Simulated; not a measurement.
# V_N-V_Al (+2) in a 54-atom cell of AlN (F-43m), part 2 of 2

One charge state (+2) of a complex in AlN (F-43m), run in a cell of 54 host atoms with 1 N and 1 Al taken out.

Plane-wave PAW DFT, r2SCAN and PBEsol; relaxation and single points of a defect supercell at fixed charge in a uniform background.

So far: Set-up; Geometry, r2SCAN.

## 2. Geometry, r2SCAN (continued)

Level of this step: plane-wave PAW DFT, r2SCAN; relaxation of all atoms of a defect supercell at fixed charge in a uniform background; PAW set soft_1.

Relaxation path:

```
step  energy less that of the first step (eV)  largest force component (eV/Å)
   1                                   0.0000                          2.2797
   2                                  -2.4336                          1.4495
   3                                  -3.4603                          0.8267
   4                                  -3.5924                          0.4804
   5                                  -3.6349                          0.1949
   6                                  -3.6481                          0.0152
   7                                  -3.6481                          0.0159
```

The atoms that moved most (Å, from the sites as typed, ahead of the random displacement, the mean shift of all atoms taken out):

```
atom      dx      dy      dz  length
Al27  -0.196  -0.200  -0.215   0.353
Al43  -0.191   0.210   0.201   0.348
Al31   0.211  -0.181   0.181   0.331
 N24  -0.204   0.150  -0.184   0.313
 N28   0.135   0.084   0.130   0.206
 N12   0.099  -0.091  -0.066   0.150
 Al7  -0.031   0.025   0.041   0.057
Al25  -0.029  -0.047  -0.010   0.056
```

The largest force component ends at 0.0159 eV/Å, within the tolerance of 0.02 eV/Å. The energy fell by 3.65 eV, counted from the randomly displaced start.

The atoms nearest to the centre after the run:

```
atom  distance (Å)
 N12         2.516
 N28         2.567
 N24         2.663
Al31         2.680
Al43         2.702
Al27         2.704
 N10         3.220
Al17         3.221
 N38         3.224
Al11         3.226
 N44         3.228
Al33         3.234
 N22         3.234
Al45         3.236
 N16         3.239
 N32         3.248
```

## 3. Levels and charges at this geometry

Defect states can disperse in a cell of this size, so the energy is taken again at a 2×2×2 shifted mesh, on the relaxed structure. This run also reports how far each state near the gap is spread.

The sampling is now a 2×2×2 shifted mesh.

Input file qp2.point/input.yaml:

```yaml
crystal:
  checkpoint: "../qp2.relax.run"
  host: checkpoint
total_charge: 2
basis:
  ecutwfc: 500
  xc_grid: 2
hamiltonian:
  xc: r2scan
  pseudopotentials: { kind: paw, paw: { folder: soft_1 } }
kpoints:
  mp_grid: { grid: [2, 2, 2], shift: [0.5, 0.5, 0.5] }
scf:
  occupations: { method: fermi_dirac, width: 0.01 }
  max_iter: 80
output:
  forces: true
  eigenvalues: true
  charged_corrections:
    epsilon: 4.64
    static_epsilon: 8.51
    defect_position: [0.375, 0.375, 0.541667]
  eigenstates: { localisation: true }
  populations: true
checkpoint:
  read: "../qp2.relax.run"
  write: "../qp2.point.run"
  compress: false
  write_wavefunctions: false
  write_every: 100000
```

The run is started by

```
> dft run input.yaml --threads 4 --pin off --max-ram 7536MiB --backend cpu --events-out ev --progress --plain --runs-dir out
```

Numbers of over 12 decimals in the logs are rounded to 6 here.

The log of the run:

```text
[...]
crystal.checkpoint: the structure is that of <dir>, a `relax` run, at its step 7: its result, under r2scan at a charge of 2 e; 52 atoms read, 0 with a starting moment; crystal.structure_sha256 for this input is
[...]
Crystal: 52 atoms, lattice volume = 563.102 Å³
Basis set: ecut = 500 eV, 14331 PW (Γ), exchange–correlation on 144×144×144 points (8 copies of the dense FFT grid, shifted against one another)
Bands: 155, of which v1, the nominal top of the filled ones, is band 103 counted from 1 (102 counted from 0)
Symmetry: 1 space group operations
[...]
k-points: 4 of 8 (time reversal used)
[...]
SCF iter  13: F=-24146.167866 eV  HF=-24146.167866 eV  |F-HF|=1.45e-8  |Δ(HF+E_count)|=   2.99e-8  Δρ=1.34e-6  dr2=1.78e-8  dr2_τ=8.72e-10  ethr=4.85e-11  ⟨swp⟩=14.8  Hψ=3747  notcnv=0
SCF 1 converged in 13 iterations: F = -24146.167866 eV  dr2 = 1.78e-8
[...]
SCF converged after 13 iterations
Free energy (F): -24146.167866 eV
[...]
Internal energy: -24146.167791 eV  (E = F + TS)
E sigma→0 (E₀):  -24146.167829 eV
Entropy (-TS):   -0.000075 eV (-0.001 meV/atom)
Fermi energy:    7.027477 eV
[...]
--- Forces (eV/Å), atoms counted from 1 ---
  atom   1  Al     0.03584046     0.04865523     0.05537347
  atom   2  N     -0.02686511    -0.02054222    -0.08713605
  [... 7 atoms left out ...]
  atom  10  N      0.02822632    -0.07727544    -0.06878931
  atom  11  Al    -0.01789969     0.15109814     0.16948041
  atom  12  N     -0.11911171    -0.11402151    -0.15495838
  [... 4 atoms left out ...]
  atom  17  Al     0.04480935    -0.05518543    -0.10892189
  [... 6 atoms left out ...]
  atom  24  N      0.22902575    -0.00226812     0.30531411
  [... 2 atoms left out ...]
  atom  27  Al     0.05482285     0.08167040     0.01698838
  atom  28  N     -0.30304848     0.14125849    -0.05614986
  [... 2 atoms left out ...]
  atom  31  Al    -0.00776739    -0.00383635     0.04490182
  [... 6 atoms left out ...]
  atom  38  N     -0.07654038     0.01746685    -0.06571216
  [... 4 atoms left out ...]
  atom  43  Al     0.04750118     0.01228508    -0.02161498
  [... 9 atoms left out ...]
  max |Σ_I F_I| component: 2.02e-2 eV/Å
--- Charged-cell corrections in eV (Makov–Payne, q = +2.000 e, ε = 4.640 of the electrons, 8.510 with the ions) ---
[...]
E_corr1          = +2.170906  (monopole, q²α_M/2εL)
  F Makov-Payne    = n/a  (the rows are of the electrons' constant alone; dft place-levels tells what screens the charge)
[...]
--- Band table (eV) ---
[...]
[... further k-points left out ...]
--- Löwdin populations: 52 sites ---
  site symbol       q [e]
     0     Al      1.8609
     1      N      6.0277
  [... 7 atoms left out ...]
     9      N      6.0293
    10     Al      1.8559
    11      N      5.8524
  [... 4 atoms left out ...]
    16     Al      1.8630
  [... 6 atoms left out ...]
    23      N      5.8344
  [... 2 atoms left out ...]
    26     Al      1.8185
    27      N      5.8813
  [... 2 atoms left out ...]
    30     Al      1.8215
  [... 6 atoms left out ...]
    37      N      6.0280
  [... 4 atoms left out ...]
    42     Al      1.8188
  [... 9 atoms left out ...]
  spilling = 0.008012 (of n_electrons = 206.000000)
```

Wall time 78 s (4 threads of Arm Neoverse N1, shared host); peak memory 2.4 GiB; 5 min of CPU time.

Under r2SCAN at a 2×2×2 shifted mesh the largest force component on this structure is 0.31 eV/Å, so it isn't at rest in these settings.

From eigenstates.tsv, first k-point; energies on the run's zero. The participation number counts the atoms that a state is spread over, of 52; bands count from 0.

```
spin  band  energy (eV)  occupation  participation  largest share on  share
both    97        5.859        2.00           22.4               N28   0.12
both    98        5.871        2.00           21.2               N28   0.12
both    99        5.931        2.00           21.2               N28   0.10
both   100        6.091        2.00           24.8               N40   0.07
both   101        6.109        2.00           22.4               N18   0.08
both   102        6.920        2.00            4.2               N28   0.44
both   103        7.133        0.00            4.4               N24   0.34
both   104        8.645        0.00            8.5              Al31   0.20
both   105       11.037        0.00           33.8              Al27   0.06
both   106       11.245        0.00           31.2              Al31   0.07
both   107       11.337        0.00           30.4              Al27   0.10
```

Under r2SCAN at the first k-point of a 2×2×2 shifted mesh, the highest filled state is spread over 4 of 52 atoms, and the lowest empty one, 0.21 eV above it, is spread over 4 of 52 atoms.

Löwdin populations of the atoms near the centre, and their excess over far atoms of the same element, which can also hold differences between inequivalent host sites (the log counts sites from 0):

```
atom  distance from the centre (Å)  electrons  excess
 N12                          2.52      5.852  -0.170
 N28                          2.57      5.881  -0.141
 N24                          2.66      5.834  -0.188
Al31                          2.68      1.822  -0.038
Al43                          2.70      1.819  -0.041
Al27                          2.70      1.818  -0.041
 N10                          3.22      6.029   0.007
Al17                          3.22      1.863   0.003
```

## 4. Single point on the relaxed structure, PBEsol

PBEsol on the same structure is run to see how far the result rests on the functional, though not on the errors that semilocal functionals share.

Input file qp2.pbesol/input.yaml:

```yaml
crystal:
  checkpoint: "../qp2.relax.run"
  host: checkpoint
total_charge: 2
basis:
  ecutwfc: 420
  xc_grid: 2
hamiltonian:
  xc: pbesol
  pseudopotentials: { kind: paw, paw: { folder: soft_1 }, xc_functional: pbe }
kpoints:
  mp_grid: { grid: [2, 2, 2], shift: [0.5, 0.5, 0.5] }
scf:
  occupations: { method: fermi_dirac, width: 0.01 }
  max_iter: 80
output:
  forces: true
  eigenvalues: true
  charged_corrections:
    epsilon: 4.64
    static_epsilon: 8.51
    defect_position: [0.375, 0.375, 0.541667]
checkpoint:
  write: "../qp2.pbesol.run"
  compress: false
  write_wavefunctions: false
  write_every: 100000
```

The log of the run:

```text
[...]
Crystal: 52 atoms, lattice volume = 563.102 Å³
Basis set: ecut = 420 eV, 10969 PW (Γ), exchange–correlation on 128×128×128 points (8 copies of the dense FFT grid, shifted against one another)
Bands: 155, of which v1, the nominal top of the filled ones, is band 103 counted from 1 (102 counted from 0)
Symmetry: 1 space group operations
[...]
k-points: 4 of 8 (time reversal used)
[...]
SCF iter   1: F=—  HF=-23604.647199 eV  |F-HF|=—  |Δ(HF+E_count)|=         —  Δρ=1.41e-1  dr2=1.40e2  ethr=3.10e-3  ⟨swp⟩=6.0  Hψ=2734  notcnv=0  defer=93
[...]
SCF iter   5: F=—  HF=-23561.021633 eV  |F-HF|=—  |Δ(HF+E_count)|=   5.42e-4  Δρ=1.62e-3  dr2=1.91e-2  ethr=3.30e-5  ⟨swp⟩=2.8  Hψ=489  notcnv=0  defer=48
[...]
atom   1  Al     0.04129735     0.05268439     0.05528053
  atom   2  N     -0.03101731    -0.03300174    -0.09964848
  [... 7 atoms left out ...]
  atom  10  N      0.12466786    -0.10015714    -0.10024927
  atom  11  Al    -0.03685648     0.13981551     0.16268962
  atom  12  N     -0.16764780    -0.07495342    -0.09990226
  [... 4 atoms left out ...]
  atom  17  Al     0.05278238    -0.07229999    -0.08126306
  [... 6 atoms left out ...]
  atom  24  N      0.21891845    -0.01741769     0.30707691
  [... 2 atoms left out ...]
  atom  27  Al     0.10783178     0.13106668     0.08625233
  atom  28  N     -0.33821803     0.09511727    -0.07917911
  [... 2 atoms left out ...]
  atom  31  Al    -0.08642276     0.06123865    -0.02097779
  [... 6 atoms left out ...]
  atom  38  N     -0.10476785     0.04414300    -0.15607546
  [... 4 atoms left out ...]
  atom  43  Al     0.10250463    -0.06395742    -0.07354798
  [... 9 atoms left out ...]
  max |Σ_I F_I| component: 7.50e-5 eV/Å
[...]
E_corr1          = +2.170906  (monopole, q²α_M/2εL)
[...]
--- Band table (eV) ---
[...]
[... further k-points left out ...]
[key lines of the parts left out:]
SCF converged after 10 iterations
Free energy (F): -23561.022507 eV
Fermi energy:    7.064557 eV
```

It took 34 s on 4 threads; peak memory 1.8 GiB.

Under PBEsol at a 2×2×2 shifted mesh the largest force component on this structure is 0.34 eV/Å, so it isn't at rest in these settings. Filled and empty levels lie 0.14 eV apart.

From the caveats of place-levels on the r2SCAN run of this state at a 2×2×2 shifted mesh, each cut to its opening words:

- charge +2: it parts from the run at its places by a charge that spreads by about 1.6 Å along one vector (1.3 Å or more is wide), by its potential at epsilon 4.64, taken [...]
- charge +2: its alignment with the host at atomic sites is doubtful: the mean over the far sites moves by -0.0793 eV from their farther parts to their nearer, more than [...]
- charge +2: its displacements don't fall off away from the defect: farther atoms stand 0.021 Å off the host's places

## 5. Summary of results

```
charge                                                                 : +2
total moment                                                           : none, the run has no spin polarisation
energy over the lowest state of this charge, uncorrected               : 0.64 eV
energy gained in the first finished relaxation of this state as set up : 3.65 eV, from the randomly displaced start
largest displacement from the ideal sites (r2SCAN)                     : 0.35 Å
atoms nearest to the centre (r2SCAN)                                   : N 2.52, N 2.57, N 2.66, Al 2.68, Al 2.70, Al 2.70 Å
correction by place-levels, image charge and alignment (r2SCAN)        : -0.03 eV
highest filled state at the first k-point                              : spread over 4 of 52 atoms
lowest empty state at the first k-point                                : 0.21 eV above it, spread over 4 of 52 atoms
```

At charge +2 the cell relaxes by 3.65 eV from its start (a figure that depends in part on that start) in its first finished relaxation; after the last one (r2SCAN) atoms stand up to 0.35 Å from the ideal sites; at the first k-point the highest filled state is spread over 4 of 52 atoms and the lowest empty one lies 0.21 eV above it. place-levels (r2SCAN) holds charge +2 at 2 μB (lowest) and 0 μB (0.55 eV over the lowest), and puts (+2/+1) at 0.70 eV above the valence top, with a gap of 3.92 eV. Another run of this charge, with another spin or start, lies 0.64 eV lower under r2SCAN at a 2×2×2 shifted mesh, so this is not the ground state. The energy fell by 3.648 eV from the randomly displaced start; against the sites as typed, Al27 ends farthest off, by 0.35 Å, once the mean shift is taken out. Under r2SCAN at a 2×2×2 shifted mesh the largest force component on this structure is 0.31 eV/Å, so it isn't at rest in these settings. What this leaves open: r2SCAN makes the gap too small and tends to spread out bound carriers; force components of up to 0.31 eV/Å remain in a run at the final settings.

[Logs are printed without paths, hosts, clocks, repeated set-up lines and the standing remarks that a program may print on its own settings, such as how far it seeks lower states.]

[Hosts, paths, dates, database ids (printed as entryN), source tags and the programs' standing remarks are cut or masked in the printed files.]

[A defect's name tells the site on which it was built; relaxed atoms can leave that site.]

[For some hosts the program warned that the k-mesh of the response run may be too coarse for force constants and the static dielectric constant; such warnings are not shown here.]
